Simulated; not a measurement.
# Al_N (−2) in a 54-atom cell of AlN (F-43m), part 2 of 2

One charge state (−2) of a antisite in AlN (F-43m), run in a cell of 54 host atoms with 1 N taken out and 1 Al put in.

Plane-wave PAW DFT, r2SCAN; relaxation and single points of a defect supercell at fixed charge in a uniform background.

So far: The starting structure; Geometry, r2SCAN.

### 3. Single point

Level of this step: plane-wave PAW DFT, r2SCAN; single point of a charged defect supercell on the structure relaxed with r2SCAN; PAW set soft_1.

Defect states can disperse in a cell of this size, so the energy is taken again at a 2×2×2 shifted mesh, on the relaxed structure. This run also reports how far each state near the gap is spread.

The sampling is now a 2×2×2 shifted mesh.

The input, qm2.point/input.yaml:

```yaml
crystal:
  checkpoint: "../qm2.relax.run"
  host: checkpoint
total_charge: -2
basis:
  ecutwfc: 500
  xc_grid: 2
hamiltonian:
  xc: r2scan
  pseudopotentials: { kind: paw, paw: { folder: soft_1 } }
kpoints:
  mp_grid: { grid: [2, 2, 2], shift: [0.5, 0.5, 0.5] }
scf:
  occupations: { method: fermi_dirac, width: 0.01 }
  max_iter: 80
output:
  forces: true
  eigenvalues: true
  charged_corrections:
    epsilon: 4.64
    static_epsilon: 8.51
    defect_position: [0.416667, 0.416667, 0.416667]
  eigenstates: { localisation: true }
  populations: true
  band_densities: [{ bands: [v1, v1] }, { bands: [c1, c1] }]
  write_density: true
  write_potential: true
  volumetric_format: npy
checkpoint:
  read: "../qm2.relax.run"
  write: "../qm2.point.run"
  compress: false
  write_wavefunctions: false
  write_every: 100000
```

On the command line:

```sh
> dft run input.yaml --threads 4 --pin off --max-ram 7536MiB --backend cpu --events-out ev --progress --plain --runs-dir out
```

Numbers of over 12 decimals in the logs are rounded to 6 here.

Log:

```text
[...]
crystal.checkpoint: the structure is that of <dir>, a `relax` run, at its step 6: its result, under r2scan at a charge of -2 e; 54 atoms read, 0 with a starting moment; crystal.structure_sha256 for this input is
[...]
Crystal: 54 atoms, lattice volume = 563.102 Å³
Basis set: ecut = 500 eV, 14331 PW (Γ), exchange–correlation on 144×144×144 points (8 copies of the dense FFT grid, shifted against one another)
Bands: 162, of which v1, the nominal top of the filled ones, is band 108 counted from 1 (107 counted from 0)
Symmetry: 1 space group operations
[...]
k-points: 4 of 8 (time reversal used)
[...]
SCF iter   7: F=-25189.551846 eV  HF=-25189.551846 eV  |F-HF|=1.07e-8  |Δ(HF+E_count)|=   4.88e-8  Δρ=2.15e-6  dr2=1.97e-8  dr2_τ=1.16e-9  ethr=4.63e-11  ⟨swp⟩=19.8  Hψ=4693  notcnv=0
SCF 1 converged in 7 iterations: F = -25189.551846 eV  dr2 = 1.97e-8
[...]
SCF converged after 7 iterations
Free energy (F): -25189.551846 eV
[...]
Internal energy: -25189.551846 eV  (E = F + TS)
E sigma→0 (E₀):  -25189.551846 eV
Fermi energy:    10.710610 eV
[...]
--- Forces (eV/Å), atoms counted from 1 ---
  atom   1  Al     0.04481215     0.04519469     0.04465110
  atom   2  N     -0.02546679    -0.01911807    -0.02527175
  [... 7 atoms left out ...]
  atom  10  N     -0.00375663    -0.02597830    -0.02497759
  [... 5 atoms left out ...]
  atom  16  N     -0.13339560     0.02815068    -0.12669731
  [... 5 atoms left out ...]
  atom  22  N     -0.02455739     0.00150772    -0.02115981
  [... 3 atoms left out ...]
  atom  26  N     -0.03178145    -0.02884920    -0.00216066
  atom  27  Al    -0.04506818    -0.04616990    -0.05043688
  atom  28  Al    -0.02569829    -0.03776748    -0.03332626
  atom  29  Al     0.13290311     0.12353821    -0.01753086
  [... 3 atoms left out ...]
  atom  33  Al     0.13849427    -0.01484569     0.12767711
  atom  34  N     -0.05868634     0.00240924    -0.05283161
  [... 10 atoms left out ...]
  atom  45  Al    -0.01604109     0.13485095     0.13332961
  [... 9 atoms left out ...]
  max |Σ_I F_I| component: 8.19e-3 eV/Å
--- Charged-cell corrections in eV (Makov–Payne, q = -2.000 e, ε = 4.640 of the electrons, 8.510 with the ions) ---
[...]
E_corr1          = +2.170906  (monopole, q²α_M/2εL)
  F Makov-Payne    = n/a  (the rows are of the electrons' constant alone; dft place-levels tells what screens the charge)
[...]
--- Band table (eV) ---
[...]
[... further k-points left out ...]
--- Löwdin populations: 54 sites ---
  site symbol       q [e]
     0     Al      1.9023
     1      N      6.0609
  [... 7 atoms left out ...]
     9      N      6.0717
  [... 5 atoms left out ...]
    15      N      6.0730
  [... 5 atoms left out ...]
    21      N      6.0718
  [... 3 atoms left out ...]
    25      N      6.0717
    26     Al      2.2169
    27     Al      3.7664
    28     Al      2.2198
  [... 3 atoms left out ...]
    32     Al      2.2195
    33      N      6.0694
  [... 10 atoms left out ...]
    44     Al      2.2199
  [... 9 atoms left out ...]
  spilling = 0.008607 (of n_electrons = 216.000000)
--- Band densities, each state counted as filled ---
  window                                       electrons  max residual (eV)  cut levels
  bands: [v1, v1]                               2.000000             1.9e-9           0
  bands: [c1, c1]                               2.000000             3.5e-4           0
```

Elapsed: 1.7 min, on 4 threads of AMD EPYC 7571, shared host; peak memory 2.6 GiB.

Under r2SCAN at a 2×2×2 shifted mesh the largest force component on this structure is 0.19 eV/Å, so it isn't at rest in these settings.

States next to the filling edge at the first k-point, on the run's own zero (eigenstates.tsv). The participation number counts the atoms that a state is spread over, of 54; bands count from 0.

```
spin  band  energy (eV)  occupation  participation  largest share on  share
both   102        6.599        2.00           18.7               N36   0.11
both   103        6.600        2.00           18.5               N48   0.12
both   104        6.651        2.00           11.8              Al28   0.24
both   105       10.147        2.00            8.0              Al28   0.28
both   106       10.439        2.00            7.5              Al28   0.29
both   107       10.443        2.00            7.5              Al28   0.29
both   108       11.438        0.00           43.4              Al27   0.05
both   109       11.672        0.00           44.5               Al7   0.05
both   110       11.674        0.00           44.6              Al33   0.05
both   111       12.109        0.00           38.6              Al27   0.07
both   112       12.473        0.00           41.5              Al45   0.06
```

Under r2SCAN at the first k-point of a 2×2×2 shifted mesh, the highest filled state is spread over 7 of 54 atoms, and the lowest empty one, 0.99 eV above it, is spread over 43 of 54 atoms.

Löwdin populations of the atoms near the centre, and their excess over far atoms of the same element, which can also hold differences between inequivalent host sites (the log counts sites from 0):

```
atom  distance from the centre (Å)  electrons  excess
Al28                          0.02      3.766   1.856
Al27                          2.15      2.217   0.306
Al33                          2.16      2.220   0.309
Al29                          2.17      2.220   0.309
Al45                          2.17      2.220   0.309
 N10                          3.18      6.072   0.011
 N26                          3.19      6.072   0.011
 N22                          3.19      6.072   0.011
```

Smooth density of the highest filled band in the ac plane at fractional y = 0.417, through the centre, with atoms of N and Al within 0.45 Å of it.

Values in units of 1e-2 Å⁻³, 13 rows by 16 columns, each cell a mean:
```
0.1 0.0 0.0 0.0 0.1 0.2 0.3 0.3 0.1 0.0 0.0 0.0 0.2 0.8 0.6 0.3
1.4 0.2 0.0 0.0 0.0 0.4 0.7 0.3 0.1 0.0 0.0 0.0 0.0 0.1 0.2 0.9
3.7 1.5 0.5 0.1 0.1 0.2 1.3 0.6 0.1 0.0 0.0 0.1 0.0 0.0 0.1 0.6
0.3 4.9 3.2 0.3 0.2 0.3 1.8 1.6 0.2 0.0 0.0 0.0 0.1 0.0 0.0 0.0
0.1 0.4 0.5 0.6 2.3 2.3 0.9 0.3 0.1 0.0 0.0 0.0 0.0 0.0 0.0 0.0
0.0 0.0 0.2 1.4 4.9 7.4 4.5 1.3 0.3 0.1 0.1 0.1 0.0 0.0 0.0 0.0
0.2 0.2 0.1 0.9 3.1 4.6 2.9 1.7 1.1 0.4 0.2 0.8 0.3 0.2 0.1 0.2
0.8 1.1 0.7 0.3 1.2 1.4 0.4 0.8 3.5 2.4 0.5 1.8 1.4 1.0 0.4 0.2
0.2 0.2 0.4 0.1 0.7 1.2 1.4 2.4 6.4 6.2 2.0 0.3 0.3 0.3 0.3 0.2
0.0 0.0 0.0 0.0 0.2 0.6 0.9 1.9 3.5 4.0 1.8 0.2 0.1 0.0 0.0 0.1
0.0 0.0 0.0 0.0 0.0 0.2 0.3 0.3 0.7 0.7 0.3 0.9 0.4 0.1 0.0 0.0
0.0 0.1 0.0 0.0 0.0 0.3 1.4 0.6 0.1 0.0 0.5 5.0 2.8 0.3 0.0 0.0
0.0 0.0 0.0 0.0 0.0 0.2 0.7 0.6 0.1 0.0 0.1 0.5 2.4 3.0 0.6 0.1
```
Columns run along a (9.3 Å), rows up along c (9.3 Å). Atoms in or near the plane, at fractional coordinates: N at (0.08, 0.08), N at (0.07, 0.42), N at (0.07, 0.76), N at (0.42, 0.07), Al at (0.42, 0.42), N at (0.42, 0.76), N at (0.76, 0.07), N at (0.76, 0.42), N at (0.75, 0.75).

Smooth density of the lowest empty band in the ac plane at fractional y = 0.417, through the centre, with atoms of N and Al within 0.45 Å of it.

Ten steps, logarithmic in the rise over the least value, from '_' (0.03 × 1e-2 Å⁻³) to '@' (2.15 × 1e-2 Å⁻³), each cell a mean:
```
**++==::::++++++==::::----==++**####**==::..__::==++
==========++++++==--____..--==++****++==--::....::==
::----==++**++++====--____::--======--------::......
----::--++**++==--++**==::..::--------====----::..__
==++**==--++++----**%%##==::::::--++##%%##++----::..
==**@@%%++--==--==##@@%%++--------++%%@@@@**==------
==++%%@@##==------**@@@@##====++==--**%%%%**----++++
**==++****==========**##**==++****++--++**++--==****
##++--------==++++==--------++####**++----==--++**##
##**==--::--==++****++--::--==**####**==::----==****
++++==--------==******++++====++++++++==::::--====++
==----::::--====++++******++==----====--::....::--==
++++##**::::==++++====++****++--..++##**++==..__..--
**##@@@@**::==****++::::++****==::**@@@@%%##==____--
++##@@@@##====**####++::==****++--==%%@@%%##++--..::
--==++##**====**######++==++****++==++****++====----
==--::------==++**####**++++++**++++==--::::--==++==
++======++++++====++++++========++++==--==++++++++++
++++==++******==--==--------------====--==++**++++++
****++--++****====****==..::--::--++**++--++**++====
**%%%%++::++++====##@@%%==::----::++%%%%**--==++--..
##@@@@%%++--====--##@@@@##----==--==##@@%%++::======
##@@@@%%##++==--::++####++--==**++====****++----==++
**####****++++==----++**++--++**##**========::--==**
```
Columns run along a (9.3 Å), rows up along c (9.3 Å). Atoms in or near the plane, at fractional coordinates: N at (0.08, 0.08), N at (0.07, 0.42), N at (0.07, 0.76), N at (0.42, 0.07), Al at (0.42, 0.42), N at (0.42, 0.76), N at (0.76, 0.07), N at (0.76, 0.42), N at (0.75, 0.75).

Valence density in the ac plane at fractional y = 0.417, through the centre, with atoms of N and Al within 0.45 Å of it. It is the smooth field of the valence electrons, not physical close to the nuclei.

Ten even steps from '0' (0.1 e/Å³) to '9' (3.5 e/Å³), each cell a mean:
```
00011000001111000000111000
00000000000000000000000000
11000000111000000010000001
34200000134200000222100001
69730000269720000367410001
59962000159962000279831001
25873100025863100148952000
01332100001332100013432000
00000000000000000000110000
00000000000000000000000000
10000000010000000010000000
22100000000000000122100001
57520000000000000257510001
59961000000000000159951001
37973000000000000037973100
12442100010000100012442100
00111000000000000000111000
00000000000000000000000000
10000000000000000000000000
23100000121000000121100001
47630000246310000246310001
48972000269941000269841001
25984100138972000148972000
02343100013652100013653100
```
Columns run along a (9.3 Å), rows up along c (9.3 Å). Atoms in or near the plane, at fractional coordinates: N at (0.08, 0.08), N at (0.07, 0.42), N at (0.07, 0.76), N at (0.42, 0.07), Al at (0.42, 0.42), N at (0.42, 0.76), N at (0.76, 0.07), N at (0.76, 0.42), N at (0.75, 0.75).

From the caveats of place-levels on the r2SCAN run of this state at a 2×2×2 shifted mesh, each cut to its opening words:

- charge −2: it parts from the run that its charge is read beside by 2 carriers, of which the mean alone is read, by its potential at epsilon 4.64, taken for that of held [...]
- charge −2: a band-filling correction moves a carrier to the host's band edge, which changes its energy by -0.360 eV
- charge −2: its alignment with the host at atomic sites is doubtful: the mean over the far sites moves by +0.3758 eV from their farther parts to their nearer, more than [...]

### 4. Results

| Property | Result |
| --- | --- |
| charge | −2 |
| total moment | none, the run has no spin polarisation |
| energy gained in the first finished relaxation of this state as set up | 7.40 eV, from the randomly displaced start |
| largest displacement from the ideal sites | 0.28 Å |
| neighbours of Al28 | Al 2.16, Al 2.16, Al 2.16, Al 2.17, N 3.18, N 3.18, N 3.18, N 3.20, N 3.20, N 3.20, N 3.20, N 3.20, N 3.20, N 3.21 Å |
| move of Al28 off its site | 0.02 Å |
| highest filled state at the first k-point | spread over 7 of 54 atoms |
| lowest empty state at the first k-point | 0.99 eV above it, spread over 43 of 54 atoms |

In words: At charge −2 the cell relaxes by 7.40 eV from its start (a figure that depends in part on that start) in its first finished relaxation; after the last one (r2SCAN) atoms stand up to 0.28 Å from the ideal sites; at the first k-point the highest filled state is spread over 7 of 54 atoms and the lowest empty one lies 0.99 eV above it. place-levels (r2SCAN) holds charge −2 at 0 μB (lowest) and 2 μB (0.18 eV over the lowest), and puts (−1/−2) at 4.15 eV (with band filling) above the valence top, with a gap of 3.92 eV. The energy fell by 7.400 eV from the randomly displaced start; against the sites as typed, Al45 ends farthest off, by 0.28 Å. Against a neutral run at the same places, place-levels reads the difference in charge as narrow (1.16 Å where it is widest against the cell, wide from 1.31 Å); the carrier so read can be that of either run. Under r2SCAN at a 2×2×2 shifted mesh, the place-levels run that reads this state adds a band-filling term of -0.36 eV, which it does where it finds carriers beyond a band edge of the host. Limits: r2SCAN makes the gap too small and tends to spread out bound carriers; force components of up to 0.19 eV/Å remain in a run at the final settings.

[Logs are printed without paths, hosts, clocks, repeated set-up lines and the standing remarks that a program may print on its own settings, such as how far it seeks lower states.]

[Hosts, paths, dates, database ids (printed as entryN), source tags and the programs' standing remarks are cut or masked in the printed files.]

[A defect's name tells the site on which it was built; relaxed atoms can leave that site.]

[For some hosts the program warned that the k-mesh of the response run may be too coarse for force constants and the static dielectric constant; such warnings are not shown here.]
